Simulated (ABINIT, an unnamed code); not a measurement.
Planning a run of ABINIT 10.8.3.22 (patched build) on SiC (Moissanite). The input:

```
acell 3*1.0 Angstrom
rprim 
  3.075999999976 0.000000000005 0.000000000000
  -1.537999999993 2.663894142018 0.000000000000
  0.000000000000 0.000000000000 5.048000000000
ntypat 2
znucl 14 6
natom 4
typat 1 1 2 2
xred 
  0.333333333333 0.666666666667 0.000000000000
  0.666666666667 0.333333333333 0.500000000000
  0.333333333333 0.666666666667 0.385000000000
  0.666666666667 0.333333333333 0.885000000000
pp_dirpath "pseudos"
pseudos "Si.upf, C.upf"
ecut 37
ngkpt 3 3 2
nshiftk 1
shiftk 0 0 0
kptopt 1
chksymbreak 0
istwfk *1
occopt 1
irdwfk 1
optdriver 3
nband 58
ecuteps 5.2
inclvkb 2
awtr 1
symchi 1
gwcalctyp 2
nfreqre 16
freqremax 40 eV
nfreqim 8
spmeth 1
nomegasf 120
indata_prefix "in"
outdata_prefix "out"
tmpdata_prefix "tmp"
```

```sh
abinit run.abi > log
```

**Question.** How long will it take on 1 MPI rank of Arm Neoverse N1, shared host, and how much memory?

It took 21 s; on shared hardware allow 10 s to 41 s. Peak host memory was 0.2 GiB.

[Paths, hosts, dates, memory and timing lines, banners, echoed tables and standing remarks are left out of the program output.]

[Logs are printed without paths, hosts, clocks, repeated set-up lines and the standing remarks that a program may print on its own settings, such as how far it seeks lower states.]

[Runs of the session that timed out or met a known fault of the program may be left out.]

[Hosts, paths, dates, database ids (printed as entryN), source tags and the programs' standing remarks are cut or masked in the printed files.]

[G0W0 gaps are taken among the corrected bands and points alone; a level outside them can change the order at an edge.]

[Where the unnamed code stands beside ABINIT at settings called matched, ABINIT's density can come from a denser mesh and the files from another edition; pairs whose starting gaps differed by over 0.03 eV were left out, so agreement reads better than it is.]
